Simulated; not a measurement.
# Fe3Ge: parallel and opposed starts, part 2 of 2

Does Fe3Ge prefer parallel or opposed moments?

Plane-wave spin-polarised DFT; first run at PBEsol; each input names its own settings.

So far, largest site moment (μB): step 2 (order 1, typed as ferro +++) 2.21; step 3 (start 2: antiferro q=(0,0,1/2) +−+−−+) 2.03; step 4 (start 3: antiferro q=(0,1/2,1/2) +−+−+−) 2.12; step 5 (order 4, typed as antiferro q=(0,0,1/2) +−+−+−) 2.20.

## 6. Start 5: antiferro q=(1/2,1/2,1/2) +−+−+−

Level of this step: PBEsol; plane-wave spin-polarised DFT, collinear, default PAW files, self-consistent single point.

This order needs a doubled cell of 8 atoms.

This run holds the same structure in another cell (a 3.661 → 7.321 Å, b 3.661 → 5.177 Å, c 7.321 → 5.177 Å, α 90.0 → 60.0°, β 90.0 → 45.0°, γ 90.0 → 45.0°).

Contents of input.yaml:

```yaml
crystal:
  lattice:
    - [7.32100104, 0.0, 0.0]
    - [3.66050052, 3.66050052, 0.0]
    - [3.66050052, 0.0, 3.66050052]
  atoms:
    - { symbol: Fe, position: [0.5, 0.5, 0.5], spin: 2.8 }
    - { symbol: Fe, position: [0.0, 0.5, 0.5], spin: -2.8 }
    - { symbol: Fe, position: [0.0, 0.5, 0.0], spin: 2.8 }
    - { symbol: Fe, position: [0.5, 0.5, 0.0], spin: -2.8 }
    - { symbol: Fe, position: [0.0, 0.0, 0.5], spin: 2.8 }
    - { symbol: Fe, position: [0.5, 0.0, 0.5], spin: -2.8 }
    - { symbol: Ge, position: [0.0, 0.0, 0.0] }
    - { symbol: Ge, position: [0.5, 0.0, 0.0] }
magnetization:
  spin_polarized: true
kpoints:
  mp_grid: { grid: [5, 10, 10] }
hamiltonian:
  xc: pbesol
scf:
  occupations: { method: fermi_dirac, width: 0.1 }
  lower_state_search: "off"
checkpoint:
  write: ground.run
  compress: false
  write_wavefunctions: false
  write_every: 100000
```

Started as:

```sh
dft run input.yaml --threads 4 --pin off --max-ram 8192MiB --backend cpu --events-out ev --progress --plain --runs-dir out
```

Numbers of over 12 decimals in the logs are rounded to 6 here.

The log of the run:

```text
[...]
Crystal: 8 atoms, lattice volume = 98.096 Å³
Basis set: ecut = 420 eV, 1917 PW (Γ)
Bands: 85, of which v1, the nominal top of the filled ones, is band 62 counted from 1 (61 counted from 0)
Symmetry: 12 space group operations
[...]
k-points: 58 of 500
[...]
Starting moments: Σ|m| = 16.8 μB on 6 of 8 sites
[...]
Per-site moments (μB) at R_I (Å): [(2.019266, 1.067700), (-2.019266, 1.067700), (2.019266, 1.067700), (-2.019266, 1.067700), (2.019266, 1.067700), (-2.019266, 1.067700), (0.00199181, 1.067700), (-0.00199181, 1.067700)]
Free energy (F): -35200.173307 eV
[...]
Internal energy: -35199.881721 eV  (E = F + TS)
E sigma→0 (E₀):  -35200.027514 eV
Entropy (-TS):   -0.291586 eV (-36.448 meV/atom)
Fermi energy:    17.370751 eV
[...]
[key lines of the parts left out:]
SCF converged after 17 iterations
Magnetization: 0.0000 μB (62.0000 up, 62.0000 down)
```

Wall time 18 s (4 threads of Arm Neoverse V1, shared host); peak memory 0.9 GiB.

The run ends antiferromagnetic, with moments up to 2.02 μB, 102 meV an atom above the first run in free energy.

## 7. Run 6 (ferri ++−)

input.yaml, the sections that differ from step 6:

```yaml
crystal:
  lattice:
    - [3.66050052, 0.0, 0.0]
    - [0.0, 3.66050052, 0.0]
    - [0.0, 0.0, 3.66050052]
  atoms:
    - { symbol: Fe, position: [0.0, 0.5, 0.5], spin: 2.8 }
    - { symbol: Fe, position: [0.5, 0.5, 0.0], spin: 2.8 }
    - { symbol: Fe, position: [0.5, 0.0, 0.5], spin: -2.8 }
    - { symbol: Ge, position: [0.0, 0.0, 0.0] }
kpoints:
  mp_grid: { grid: [10, 10, 10] }
# magnetization, hamiltonian, scf, checkpoint: as in step 6
```

The log of the run:

```text
[...]
Crystal: 4 atoms, lattice volume = 49.048 Å³
Basis set: ecut = 420 eV, 949 PW (Γ)
Bands: 43, of which v1, the nominal top of the filled ones, is band 31 counted from 1 (30 counted from 0)
Symmetry: 16 space group operations
[...]
k-points: 126 of 1000
[...]
Starting moments: Σ|m| = 8.4 μB on 3 of 4 sites
[...]
Absolute magnetization: 6.2261 μB (∫|ρ↑−ρ↓|, with the PAW one-centre terms)
[...]
Per-site moments (μB) at R_I (Å): [(2.055838, 1.067700), (2.055838, 1.067700), (-1.871970, 1.067700), (-0.024860, 1.067700)]
Free energy (F): -17599.930495 eV
[...]
Internal energy: -17599.736589 eV  (E = F + TS)
E sigma→0 (E₀):  -17599.833542 eV
Entropy (-TS):   -0.193906 eV (-48.476 meV/atom)
Fermi energy:    17.510117 eV
[...]
[key lines of the parts left out:]
SCF converged after 26 iterations
Magnetization: 2.2066 μB (32.1033 up, 29.8967 down)
```

The job ended after 23 s (4 threads; peak memory 0.63 GiB; 90 s of CPU time).

The run ends ferrimagnetic, with moments up to 2.06 μB, 141 meV an atom above the first run in free energy.

## 8. Energies of the orders

Lowest of the starts tried; no proof of the ground state. Ranking, by row:

```
                     typed order        final state  order kept  energy over the lowest (meV an atom)  energy (meV a magnetic atom)  largest moment (μB)  net moment (μB a cell)  atoms
                       ferro +++      ferromagnetic         yes                                     0                             0                2.212                   6.459      4
    antiferro q=(0,0,1/2) +-+-+-  antiferromagnetic         yes                                 70.36                         93.81                  2.2                       0      8
  antiferro q=(0,1/2,1/2) +-+-+-  antiferromagnetic         yes                                 96.16                         128.2                2.122                       0      8
antiferro q=(1/2,1/2,1/2) +-+-+-  antiferromagnetic         yes                                 101.7                         135.6                2.019                       0      8
    antiferro q=(0,0,1/2) +-+--+  antiferromagnetic         yes                                 130.4                         173.8                 2.03                       0      8
                       ferri ++-      ferrimagnetic         yes                                 140.7                         187.7                2.056                   2.207      4
```

## 9. Against a Heisenberg model

Couplings from a run on the lowest state (constrained moments), the nearest shells, then any above a tenth of the largest J:

```
 pair  distance (Å)  mean J (meV)  range within the shell (meV)
Fe–Fe          2.59          22.2                             0
Fe–Fe          3.66        -0.721                           5.1
Fe–Fe          4.48        -0.803                             0
Fe–Fe          5.18         -1.32                           6.1
Fe–Fe          5.79         0.857                             0
Fe–Fe          6.34         0.239                             0
Fe–Fe          6.85        -0.360                             0
Fe–Fe          7.32        -0.657                          0.38
```

With E = −Σ J e·e over ordered pairs, summed pair by pair out to 7.77 Å, the orders cost (meV a magnetic atom):

| typed order | self-consistent | from the couplings |
| --- | --- | --- |
| ferro +++ | 0.0 | 0.0 |
| antiferro q=(0,0,1/2) +-+-+- | 93.8 | 78.2 |
| antiferro q=(0,1/2,1/2) +-+-+- | 128.2 | 145.0 |
| antiferro q=(1/2,1/2,1/2) +-+-+- | 135.6 | 167.0 |
| antiferro q=(0,0,1/2) +-+--+ | 173.8 | 225.2 |
| ferri ++- | 187.7 | 229.1 |

## 10. Summary of results

| Quantity | Value |
| --- | --- |
| lowest state found | ferromagnetic (typed ferro +++) |
| largest site moment in that state | 2.21 μB |
| net moment a cell in that state | 6.46 μB |
| next state | antiferromagnetic, 93.8 meV a magnetic atom higher |

Of the runs that finished, the ferromagnetic state from the start «ferro +++» lies lowest, with moments up to 2.21 μB, 94 meV a magnetic atom below the next, an antiferromagnetic state. The couplings rank the orders as the self-consistent runs do; the largest miss is 51.4 meV, on an order at 174 meV.

**Limits.** Only free energies at a smearing of 0.1 eV are compared; with states at the Fermi level the differences shift at zero width. Only 6 distinct end states were reached, which is no proof of the ground state: further patterns and wavevectors are not in the ranking. The cell is a computed entry of a database, at its computed volume; whether it is the phase that this substance takes at low temperature was not checked, so the results belong to this structure alone. The program's own search for lower states was off in the run that this rests on.

[Logs and program files are shortened in this print: banners, set-up blocks, solver, clock and traceback lines can be left out without a mark of their own.]

[Logs are printed without paths, hosts, clocks, repeated set-up lines and the standing remarks that a program may print on its own settings, such as how far it seeks lower states.]

[Hosts, paths, dates, database ids (printed as entryN), source tags and the programs' standing remarks are cut or masked in the printed files.]

[Where a cell is said to come from a database of computed structures, the database is the Materials Project.]
